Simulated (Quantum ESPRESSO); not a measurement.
## The (110) face of bcc Ba (4-atom slab): surface electronic structure

Aim: the bands that angle-resolved photoemission would see on the (110) face of bcc Ba (4-atom slab), and the vacuum level. Spin–orbit coupling is left out of the bands unless a step names it.

Program: Quantum ESPRESSO 7.5. Level of theory: DFT, PBEsol, plane waves, ultrasoft GBRV pseudopotentials, scalar-relativistic. Results are calculated unless marked as measured.

### 1. The structure

The cell holds 4 atoms: 4 Ba. Its edges and angles: a = 4.341 Å, b = 7.089 Å, c = 26.634 Å, α = 90.0°, β = 90.0°, γ = 144.7°. It derives from Ba. How the cell was made: stoichiometric; both faces alike. Regions: L1, 1 atom (1 Ba); L2, 1 atom (1 Ba); L3, 1 atom (1 Ba); rest, 1 atom (1 Ba). Vacuum lies along c.

### 2. Relaxing the atoms

Levels and vacuum steps follow bond lengths, so the atoms are relaxed first. 2 atoms are held to stand for the bulk.

relax.in reads:

```
&control
  calculation = 'relax'
  prefix = 'pes'
  outdir = './tmp'
  pseudo_dir = './pp'
  tprnfor = .true.
  nstep = 45
  forc_conv_thr = 0.00117
/
&system
  ibrav = 0
  nat = 4
  ntyp = 1
  ecutwfc = 40.0
  ecutrho = 200.0
  occupations = 'smearing'
  nbnd = 28
  smearing = 'fd'
  degauss = 0.00367
/
&electrons
  conv_thr = 2.4e-08
  mixing_beta = 0.3
  electron_maxstep = 120
  mixing_mode = 'local-TF'
/
&ions
/
ATOMIC_SPECIES
Ba 137.3270 ba_pbesol_v1.uspp.F.UPF
CELL_PARAMETERS angstrom
 4.341385349 0.000000000 0.000000000
 -5.788513799 4.093097360 0.000000000
 0.000000000 0.000000000 26.634178882
ATOMIC_POSITIONS crystal
Ba 0.000000000 0.000000000 0.699634067
Ba 0.000000000 0.500000000 0.566544689 0 0 0
Ba 0.000000000 0.000000000 0.433455311 0 0 0
Ba 0.000000000 0.500000000 0.300365933
K_POINTS automatic
12 12 1 0 0 0
```

Started as:

```sh
OMP_NUM_THREADS=1 mpirun -n 4 pw.x -nk 4 -in relax.in > relax.out
```

What it wrote:

```text
Program PWSCF v.7.5 starts

     This program is part of the open-source Quantum ESPRESSO suite
     for quantum simulation of materials; please cite
         "P. Giannozzi et al., J. Phys.:Condens. Matter 21 395502 (2009);
         "P. Giannozzi et al., J. Phys.:Condens. Matter 29 465901 (2017);
         "P. Giannozzi et al., J. Chem. Phys. 152 154105 (2020);
          URL
     in publications or presentations arising from this work. More details at

     Parallel version (MPI & OpenMP), running on       4 processor cores
     Number of MPI processes:                 4
     Threads/MPI process:                     1

     MPI processes distributed on     1 nodes
     58667 MiB available memory on the printing compute node when the environment starts

     Current dimensions of program PWSCF are:
     Max number of different atomic species (ntypx) = 10
     Max number of k-points (npk) =  40000
     Max angular momentum in pseudopotentials (lmaxx) =  4
     Message from routine setup:
     using ibrav=0 with symmetry is DISCOURAGED, use correct ibrav instead

     K-points division:     npool     =       4
     Subspace diagonalization in iterative solution of the eigenvalue problem:
     a serial algorithm will be used

     G-vector sticks info
     --------------------
     sticks:   dense  smooth     PW     G-vecs:    dense   smooth      PW
     Sum        1019     809    277               152733   109187   21477

     Using Slab Decomposition

     bravais-lattice index     =            0
     lattice parameter (alat)  =       8.2040  a.u.
     unit-cell volume          =    3193.8633 (a.u.)^3
     number of atoms/cell      =            4
     number of atomic types    =            1
     number of electrons       =        40.00
     number of Kohn-Sham states=           28
     kinetic-energy cutoff     =      40.0000  Ry
     charge density cutoff     =     200.0000  Ry
     scf convergence threshold =      2.4E-08
     mixing beta               =       0.3000
     number of iterations used =            8  local-TF  mixing
     energy convergence thresh.=      1.0E-04
     force convergence thresh. =      1.2E-03
     Exchange-correlation= SLA  PW   PSX  PSC
                           (   1   4  10   8   0   0   0)
     nstep                     =           45

     celldm(1)=   8.204029  celldm(2)=   0.000000  celldm(3)=   0.000000
     celldm(4)=   0.000000  celldm(5)=   0.000000  celldm(6)=   0.000000

     crystal axes: (cart. coord. in units of alat)
               a(1) = (   1.000000   0.000000   0.000000 )
               a(2) = (  -1.333333   0.942809   0.000000 )
               a(3) = (   0.000000   0.000000   6.134949 )

     reciprocal axes: (cart. coord. in units 2 pi/alat)
               b(1) = (  1.000000  1.414214 -0.000000 )
               b(2) = (  0.000000  1.060660  0.000000 )
               b(3) = (  0.000000 -0.000000  0.163001 )

     PseudoPot. # 1 for Ba read from file:
     ./pp/ba_pbesol_v1.uspp.F.UPF
     Pseudo is Ultrasoft + core correction, Zval = 10.0
     Generated by new atomic code, or converted to UPF format
     Using radial grid of  907 points,  7 beta functions with:
                l(1) =   0
                l(2) =   0
                l(3) =   1
                l(4) =   1
                l(5) =   2
                l(6) =   2
                l(7) =   3
     Q(r) pseudized with  6 coefficients,  rinner =    1.700   1.700   1.700
                                                       1.700   1.700   1.700
                                                       1.700

     atomic species   valence    mass     pseudopotential
     Ba               10.00   137.32700     Ba( 1.00)

      4 Sym. Ops., with inversion, found ( 2 have fractional translation)

   Cartesian axes

     site n.     atom                  positions (alat units)
         1        Ba     tau(   1) = (   0.0000000   0.0000000   4.2922195  )
         2        Ba     tau(   2) = (  -0.6666667   0.4714045   3.4757229  )
         3        Ba     tau(   3) = (   0.0000000   0.0000000   2.6592263  )
         4        Ba     tau(   4) = (  -0.6666667   0.4714045   1.8427298  )

     number of k points=    74  Fermi-Dirac smearing, width (Ry)=  0.0037
                       cart. coord. in units 2pi/alat
        k(    1) = (   0.0000000   0.0000000   0.0000000), wk =   0.0138889
        k(    2) = (   0.0000000   0.0883883   0.0000000), wk =   0.0277778
        k(    3) = (   0.0000000   0.1767767   0.0000000), wk =   0.0277778
        k(    4) = (   0.0000000   0.2651650   0.0000000), wk =   0.0277778
        k(    5) = (   0.0000000   0.3535534   0.0000000), wk =   0.0277778
        k(    6) = (   0.0000000   0.4419417   0.0000000), wk =   0.0277778
        k(    7) = (   0.0000000  -0.5303301   0.0000000), wk =   0.0138889
        k(    8) = (   0.0833333   0.1178511   0.0000000), wk =   0.0277778
        k(    9) = (   0.0833333   0.2062395   0.0000000), wk =   0.0277778
        k(   10) = (   0.0833333   0.2946278   0.0000000), wk =   0.0277778
        k(   11) = (   0.0833333   0.3830162   0.0000000), wk =   0.0277778
        k(   12) = (   0.0833333   0.4714045   0.0000000), wk =   0.0277778
        k(   13) = (   0.0833333   0.5597929   0.0000000), wk =   0.0277778
        k(   14) = (   0.0833333  -0.4124790   0.0000000), wk =   0.0277778
        k(   15) = (   0.0833333  -0.3240906   0.0000000), wk =   0.0277778
        k(   16) = (   0.0833333  -0.2357023   0.0000000), wk =   0.0277778
[...]
k(   67) = (   0.4166667   0.5008673   0.0000000), wk =   0.0277778
        k(   68) = (  -0.5000000  -0.7071068   0.0000000), wk =   0.0138889
        k(   69) = (  -0.5000000  -0.6187184   0.0000000), wk =   0.0277778
        k(   70) = (  -0.5000000  -0.5303301   0.0000000), wk =   0.0277778
        k(   71) = (  -0.5000000  -0.4419417   0.0000000), wk =   0.0277778
        k(   72) = (  -0.5000000  -0.3535534   0.0000000), wk =   0.0277778
        k(   73) = (  -0.5000000  -0.2651650   0.0000000), wk =   0.0277778
        k(   74) = (  -0.5000000  -1.2374369   0.0000000), wk =   0.0138889

     Dense  grid:   152733 G-vectors     FFT dimensions: (  40,  64, 240)

     Smooth grid:   109187 G-vectors     FFT dimensions: (  36,  54, 216)

     Estimated max dynamical RAM per process >     456.99 MB

     Estimated total dynamical RAM >       1.68 GB

     Initial potential from superposition of free atoms

     starting charge      39.9447, renormalised to      40.0000

     negative rho (up, down):  3.845E-01 0.000E+00
     Starting wfcs are   52 randomized atomic wfcs

[...]
Ba               0.0000000000        0.5000000000        0.5665446890    0   0   0
Ba               0.0000000000        0.0000000000        0.4334553110    0   0   0
Ba               0.0000000000        0.5000000000        0.3007517169

     XML data fi
[... cut ...]
[...]
k =-0.5000-0.7071 0.0000 ( 13712 PWs)   bands (ev):

[...]
k =-0.5000-0.6187 0.0000 ( 13700 PWs)   bands (ev):

[...]
k =-0.5000-0.5303 0.0000 ( 13648 PWs)   bands (ev):

[...]
k =-0.5000-0.4419 0.0000 ( 13647 PWs)   bands (ev):

[...]
k =-0.5000-0.3536 0.0000 ( 13644 PWs)   bands (ev):

[...]
k =-0.5000-0.2652 0.0000 ( 13643 PWs)   bands (ev):

[...]
k =-0.5000-1.2374 0.0000 ( 13592 PWs)   bands (ev):

[...]
the Fermi energy is     2.0509 ev

!    total energy              =    -280.62939140 Ry
[...]
smearing contrib. (-TS)   =      -0.00323116 Ry
     internal energy E=F+TS    =    -280.62616025 Ry

     The total energy is F=E-TS. E is the sum of the following terms:
     one-electron contribution =    -676.91161490 Ry
     hartree contribution      =     341.27399660 Ry
     xc contribution           =    -109.80995974 Ry
     ewald contribution        =     164.82141780 Ry

     convergence has been achieved in  11 iterations

[...]
Forces acting on atoms (cartesian axes, Ry/au):

     atom    1 type  1   force =     0.00000000    0.00000000   -0.00340981
     atom    2 type  1   force =     0.00000000    0.00000000    0.00107952
     atom    3 type  1   force =     0.00000000    0.00000000   -0.00107952
     atom    4 type  1   force =     0.00000000    0.00000000    0.00340981

     Total force =     0.004822     Total SCF correction =     0.000002
     Energy error            =      3.2E-04 Ry
     Gradient error          =      3.4E-03 Ry/Bohr

     number of scf cycles    =   8
     number of bfgs steps    =   7

     energy             old  =    -280.6290691400 Ry
     energy             new  =    -280.6293914044 Ry

     CASE: energy            _new < energy            _old

     new trust radius        =       0.0648770814 bohr
     new conv_thr            =       0.0000000007 Ry

ATOMIC_POSITIONS (crystal)
Ba               0.0000000000        0.0000000000        0.6958905160
Ba               0.0000000000        0.5000000000        0.5665446890    0   0   0
Ba               0.0000000000        0.0000000000        0.4334553110    0   0   0
Ba               0.0000000000        0.5000000000        0.3041094840

     XML data file
     NEW-OLD atomic charge density approx. for the potential

[...]
per-process dynamical memory:   250.8 Mb

     Self-consistent Calculation

[...]
total energy              =    -280.62976802 Ry
     estimated scf accuracy    <       0.00001189 Ry

     iteration #  4     ecut=    40.00 Ry     beta= 0.30
     Davidson diagonalization with overlap
     ethr =  2.97E-08,  avg # of iterations =  2.8

     negative rho (up, down):  3.595E-01 0.000E+00

     total cpu time spent up to now is      832.7 secs

     total energy              =    -280.62977072 Ry
     estimated scf accuracy    <       0.00000386 Ry

     iteration #  5     ecut=    40.00 Ry     beta= 0.30
     Davidson diagonalization with overlap
     ethr =  9.65E-09,  avg # of iterations =  2.9

     negative rho (up, down):  3.595E-01 0.000E+00

     total cpu time spent up to now is      842.3 secs

     total energy              =    -280.62977142 Ry
     estimated scf accuracy    <       0.00000047 Ry

     iteration #  6     ecut=    40.00 Ry     beta= 0.30
     Davidson diagonalization with overlap
     ethr =  1.18E-09,  avg # of iterations =  3.5

     negative rho (up, down):  3.595E-01 0.000E+00

     total cpu time spent up to now is      852.4 secs

     total energy              =    -280.62977151 Ry
     estimated scf accuracy    <       0.00000008 Ry

     iteration #  7     ecut=    40.00 Ry     beta= 0.30
     Davidson diagonalization with overlap
     ethr =  1.99E-10,  avg # of iterations =  3.0

     negative rho (up, down):  3.595E-01 0.000E+00

     total cpu time spent up to now is      862.1 secs

     total energy              =    -280.62977151 Ry
     estimated scf accuracy    <       0.00000005 Ry

     iteration #  8     ecut=    40.00 Ry     beta= 0.30
     Davidson diagonalization with overlap
     ethr =  1.26E-10,  avg # of iterations =  1.9

     negative rho (up, down):  3.595E-01 0.000E+00

     total cpu time spent up to now is      871.1 secs

     total energy              =    -280.62977151 Ry
     estimated scf accuracy    <       0.00000002 Ry

     iteration #  9     ecut=    40.00 Ry     beta= 0.30
     Davidson diagonalization with overlap
     ethr =  3.83E-11,  avg # of iterations =  1.8

     negative rho (up, down):  3.595E-01 0.000E+00

     total cpu time spent up to now is      880.1 secs

     total energy              =    -280.62977152 Ry
     estimated scf accuracy    <          2.1E-09 Ry

     iteration # 10     ecut=    40.00 Ry     beta= 0.30
     Davidson diagonalization with overlap
     ethr =  5.15E-12,  avg # of iterations =  2.9

     negative rho (up, down):  3.595E-01 0.000E+00

     total cpu time spent up to now is      889.7 secs

     total energy              =    -280.62977152 Ry
     estimated scf accuracy    <          1.8E-09 Ry

     iteration # 11     ecut=    40.00 Ry     beta= 0.30
     Davidson diagonalization with overlap
     ethr =  4.39E-12,  avg # of iterations =  1.7

     negative rho (up, down):  3.595E-01 0.000E+00

     total cpu time spent up to now is      898.0 secs

     End of self-consistent calculation

[...]
k = 0.0000-0.5303 0.0000 ( 13592 PWs)   bands (ev):

[...]
k = 0.0833 0.5598 0.0000 ( 13643 PWs)   bands (ev):

[...]
k = 0.0833-0.4125 0.0000 ( 13626 PWs)   bands (ev):

[...]
k = 0.0833-0.3241 0.0000 ( 13636 PWs)   bands (ev):

[...]
k = 0.0833-0.2357 0.0000 ( 13660 PWs)   bands (ev):

[...]
k = 0.0833-0.1473 0.0000 ( 13668 PWs)   bands (ev):

[...]
k = 0.0833-0.0589 0.0000 ( 13645 PWs)   bands (ev):

[...]
3.0339   3.3699   3.3910   3.7424

          k = 0.0833 0.0295 0.0000 ( 13692 PWs)   bands (ev):

[...]
3.0902   3.2601   3.3191   3.6711

          k = 0.1667 0.2357 0.0000 ( 13625 PWs)   bands (ev):

[...]
2.7037   2.8680   3.1051   3.3395

          k = 0.1667 0.3241 0.0000 ( 13638 PWs)   bands (ev):

[...]
2.7356   2.7674   3.1098   3.2425

          k = 0.1667 0.4125 0.0000 ( 13622 PWs)   bands (ev):

[...]
2.7595   2.8070   2.9870   3.1930

          k = 0.1667 0.5009 0.0000 ( 13610 PWs)   bands (ev):

   -27.1403 -27.1403 -26.7179 -26.7150 -12.4217 -12.4208 -12.3739 -12.3713
   -12.2038 -12.1995 -12.0411 -12.0404 -11.8808 -11.8541 -11.7808 -11.7763
     1.5183   1.5349   1.7457   1.9175   2.4632   2.5590   2.6173   2.7445
     2.7502   2.9264   2.9722   3.1289

          k = 0.1667 0.5893 0.0000 ( 13644 PWs)   bands (ev):

   -27.1396 -27.1396 -26.7197 -26.7116 -12.4340 -12.4324 -12.3745 -12.3688
   -12.1971 -12.1898 -12.0531 -12.0463 -11.8947 -11.8363 -11.7778 -11.7726
     1.4932   1.5124   1.7127   1.9025   2.3843   2.4468   2.5801   2.7056
     2.7109   2.8275   2.9939   3.1611

          k = 0.1667 0.6776 0.0000 ( 13653 PWs)   bands (ev):

   -27.1416 -27.1416 -26.7240 -26.7112 -12.4075 -12.4051 -12.3765 -12.3721
   -12.1867 -12.1807 -12.0338 -12.0203 -11.9064 -11.8177 -11.7731 -11.7718
     1.1031   1.3174   1.6481   2.0477
```

The job ended after 19 min (4 MPI ranks of Intel Xeon 6975P-C (Granite Rapids), shared host).

Step by step:

```
step  energy less that of the first step (eV)  largest force (eV/Å)
   1                                   0.0000                0.1331
   2                                  -0.0007                0.1303
   3                                  -0.0015                0.1284
   4                                  -0.0026                0.1255
   5                                  -0.0043                0.1209
   6                                  -0.0067                0.1143
   7                                  -0.0100                0.1037
   8                                  -0.0144                0.0877
   9                                  -0.0196                0.0626
  10                                  -0.0240                0.0412
  11                                  -0.0247                0.0672
```

The atoms that moved most (Å):

| atom | dx | dy | dz | length |
| --- | --- | --- | --- | --- |
| Ba4 | 0.000 | 0.000 | 0.181 | 0.181 |
| Ba1 | 0.000 | 0.000 | -0.181 | 0.181 |

Numbers from this step:

```
free energy  : -3818.1676 eV
Fermi energy : 2.041 eV
```

The relaxation ends 6.2 meV an atom lower, with a reported largest force of 0.067 eV/Å.

(Part 1 of 6 ends here.)

[Logs are printed without paths, hosts, clocks, repeated set-up lines and the standing remarks that a program may print on its own settings, such as how far it seeks lower states.]

[Hosts, paths, dates, database ids (printed as entryN), source tags and the programs' standing remarks are cut or masked in the printed files.]

[Maps of the electrostatic potential energy from the unnamed code leave out the sawtooth potential of an applied field or a dipole correction, so their vacuum need not be flat; work functions include it.]
